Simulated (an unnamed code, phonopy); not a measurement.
# BeSe (F-43m): phonons against volume, part 2 of 2

Which modes of BeSe drive its thermal expansion?

What experiment has found for this phase:
- bulk modulus 92 GPa near room temperature (given in “High-Throughput Prediction of Finite-Temperature Properties using the Quasi-Harmonic Approximation”, 2016, arXiv:1603.06924)

unnamed code; DFT LDA, scalar-relativistic, plane waves, PAW.

So far. Step 13 (Phonons, V/V0 0.97): No mode is imaginary beyond numerical noise at the solved wavevectors. The highest zone-centre mode (no LO–TO term) moved by +4.2 % for a volume change of -3.0 %. Step 14 (Single point at a scaled cell, V/V0 1.05): The run ends at a pressure of -3.72 GPa.

The database entry behind the starting cell differs from later determinations by our own check (about 1.3 % short), so it need not match the best structure at ambient conditions.

## 15. Lattice dynamics at this volume, V/V0 1.05

input.yaml reads:

```yaml
crystal:
  lattice:
    - [0.0, 2.5823910065, 2.5823910065]
    - [2.5823910065, 0.0, 2.5823910065]
    - [2.5823910065, 2.5823910065, 0.0]
  atoms:
    - { symbol: Be, position: [0.0, 0.0, 0.0] }
    - { symbol: Se, position: [0.25, 0.25, 0.25] }
kpoints:
  mp_grid: { grid: [12, 12, 12] }
hamiltonian:
  xc: lda
scf:
  occupations: { method: fixed }
output:
  eigenvalues: true
phonons:
  method: dfpt
  dielectric: true
  rigid_motions: translations
  qmesh: [4, 4, 4]
  temperatures: { t_max: 1000, t_step: 50 }
  qpath:
    path:
      - [[0.0, 0.0, 0.0], [-0.5, -0.5, 0.0], [-0.375, -0.375, 0.25]]
      - [[-0.375, 0.0, 0.375], [0.0, 0.0, 0.0], [0.0, 0.0, 0.5], [-0.5, -0.25, 0.25], [-0.5, -0.5, 0.0]]
    npoints: 10
```

Started as:

```console
$ dft run input.yaml --threads 4 --pin off --max-ram 8192MiB --backend cpu --events-out ev --progress --plain --runs-dir out
```

The job ended after 2.6 min (4 threads of Arm Neoverse V2, shared host; peak memory 2 GiB).

No mode is imaginary beyond numerical noise at the solved wavevectors. The highest zone-centre mode (no LO–TO term) moved by -6.6 % for a volume change of +5.0 %.

## 16. How the modes move with volume

This step: DFT LDA, scalar-relativistic, plane waves, PAW (phonopy 4.10.0).

Numbers from this step:

```yaml
share_of_modes_with_a_negative_grueneisen_parameter: 0.085
```

Mean Grüneisen, by row:

```tsv
T (K)	heat-capacity-weighted mean	root mean square
50	0.301	0.482
100	0.453	0.656
200	0.729	0.944
300	0.842	1.041
500	0.91	1.094
800	0.934	1.112
```

The mean mode Grueneisen parameter by wavenumber:

```tsv
wavenumber (cm⁻¹)	mean mode Grueneisen parameter
10	-
31	0.321
52	0.413
73	0.291
93	0.135
114	0.149
135	0.154
156	0.424
176	0.649
197	1.01
218	1.01
238	-
259	-
280	-
301	-
321	-
342	-
363	-
384	-
404	-
425	-
446	-
466	-
487	1.69
508	1.54
529	1.39
549	1.13
570	1.1
591	1.04
612	1.01
```

Volume series, by row:

```tsv
V/V0	V (Å³/atom)	pressure (GPa)	E - E0 (meV/atom)	gap (eV)	zero-point energy (meV/atom)	lowest on the path (cm⁻¹)	highest at Gamma without the LO-TO term (cm⁻¹)
0.97	15.91	2.713	4.065	2.334	64.94	0	544.1
0.985	16.16	1.307	0.991	2.369	63.74	0	532.9
1	16.4	0.001	0	2.402	62.58	0	522
1.015	16.65	-1.213	0.941	2.434	61.45	0	511.3
1.03	16.89	-2.342	3.682	2.465	60.33	0	500.9
1.05	17.22	-3.724	9.914	2.504	58.89	0	487.5
```

Optical frequency at Gamma without the LO-TO term, mode 4 against V/V0:

```tsv
V/V0	optical frequency at Gamma without the LO-TO term, mode 4 (cm⁻¹)
0.9700	544
0.9850	533
1.0000	522
1.0150	511
1.0300	501
1.0500	487
```

Grüneisen at points, by row:

```tsv
point	branch	frequency (cm⁻¹)	mode Grüneisen parameter
Γ	4	522	1.38
Γ	6	582.4	0.99
X	1	139	-0.22
X	3	223.5	1.12
X	4	479.2	1.77
X	6	622	0.99
U	1	134.1	-0.11
U	2	178.1	0.32
U	3	207.1	1.09
U	4	486.7	1.73
U	5	487	1.7
U	6	576.2	1.1
K	1	134.1	-0.11
K	2	178.1	0.32
K	3	207.1	1.09
K	4	486.7	1.73
K	5	487	1.7
K	6	576.2	1.1
L	1	99.2	-0.31
L	3	222	1.02
L	4	510.2	1.53
L	6	579.7	1.12
W	1	163.6	0.26
W	2	174.7	0.27
W	3	198.3	1.12
W	4	480.2	1.77
W	5	515.6	1.63
W	6	543.7	1.13
```

## 17. Quasi-harmonic fit by phonopy

This step gave:

* volume expansion coefficient at 300 K: 20.91 1e-6/K
* isothermal bulk modulus at 300 K: 80.65 GPa
* C_P at 300 K: 19.71 J/mol-atom/K
* Grüneisen parameter at 300 K: 0.86

Table of energy (each curve on its own zero) by volume; values in meV/atom:

```tsv
volume (Å³/atom)	static	F at 0 K	F at 300 K	F at 900 K
15.909	4.06	7.01	7.93	12.9
16.155	0.99	2.75	3.33	6.38
16.401	0	0.59	0.82	1.93
16.647	0.94	0.4	0.25	-0.59
16.893	3.68	2.03	1.5	-1.32
17.221	9.91	6.81	5.76	0.28
```

Phonopy-qha, vinet fit of F(V) at each temperature; no electronic free energy. Qha vinet, by row:

```tsv
T (K)	fitted volume (Å³/atom)	alpha_V (1e-6/K)	B_T (GPa)	C_P (J/mol-atom/K)	Grueneisen
100	16.55	5.26	82.05	9.022	0.4758
150	16.56	9.84	81.82	12.72	0.6318
200	16.57	14.42	81.49	15.75	0.7459
250	16.58	18.13	81.09	18.05	0.8163
300	16.6	20.91	80.65	19.71	0.8598
350	16.62	22.99	80.19	20.92	0.888
400	16.64	24.56	79.71	21.81	0.9074
450	16.66	25.78	79.22	22.48	0.9214
500	16.68	26.77	78.72	23	0.932
550	16.7	27.57	78.22	23.41	0.9403
600	16.73	28.26	77.72	23.73	0.9471
650	16.75	28.86	77.21	24.01	0.9529
700	16.77	29.38	76.69	24.24	0.9579
750	16.8	29.86	76.17	24.43	0.9623
800	16.82	30.3	75.65	24.6	0.9662
850	16.85	30.71	75.13	24.75	0.9699
```

Volume expansion coefficient, phonopy-qha, Vinet against temperature:

temperature (K), volume expansion coefficient, phonopy-qha, Vinet (1e-6/K) and a bar from the least value:
```
       75        3.3 
      125        7.5 #####
      150        9.8 #######
      200       14.4 ############
      225       16.4 ##############
      275       19.6 ##################
      300       20.9 ###################
      350       23.0 #####################
      375       23.8 ######################
      425       25.2 ########################
      450       25.8 ########################
      500       26.8 ##########################
      525       27.2 ##########################
      575       27.9 ###########################
      600       28.3 ###########################
      650       28.9 ############################
      675       29.1 ############################
      725       29.6 #############################
      750       29.9 #############################
      800       30.3 #############################
      825       30.5 ##############################
      875       30.9 ##############################
```

The fit gives a volume expansion of 20.9 × 10⁻⁶/K at 300 K.

## 18. Results

* volume expansion coefficient at 300 K: 20.91 1e-6/K
* isothermal bulk modulus at 300 K: 80.65 GPa
* C_P at 300 K: 19.71 J/mol-atom/K
* Grüneisen parameter at 300 K: 0.86
* mean mode Grüneisen parameter at 300 K: 0.842

**Reading.** Near room temperature BeSe expands by 20.9 × 10⁻⁶/K in volume by LDA, with C_P = 19.7 J/(mol K) per mole of atoms and B_T = 80.7 GPa. C_P at room temperature is 79 % of the classical 3R an atom, so the stiffest modes are still partly frozen out. A measured bulk modulus near room temperature is 92 GPa (arXiv:1603.06924); the calculated 80.7 GPa differs by -12 %. The table does not say whether its value is isothermal or adiabatic. The heat-capacity-weighted Grüneisen parameter goes from 0.301 at 50 K to 0.934 at 800 K; 8 % of the modes stiffen on expansion. Weighting γ by the density of states and each mode's heat capacity at 300 K, modes below 210 cm⁻¹ give about 29 % of the sum of γC that drives the expansion, those up to 420 cm⁻¹ 4 % and the rest 67 %. Among the labelled points γ is largest for branch 4 at X (479 cm⁻¹, 1.8) and most negative for branch 1 at L (99.2 cm⁻¹, -0.31). The interpolation has no quadrupole term, so branches near the zone centre are less sure, since this crystal has sites that are not centres of inversion. The PAW files were made for PBE and are used here under another functional, for which the program regenerates the frozen cores.

[Logs are printed without paths, hosts, clocks, repeated set-up lines and the standing remarks that a program may print on its own settings, such as how far it seeks lower states.]

[Hosts, paths, dates, database ids (printed as entryN), source tags and the programs' standing remarks are cut or masked in the printed files.]

[A step with changed settings may run another functional than the one named; its input shows which.]

[Of the runs on displaced cells, only some may be shown.]
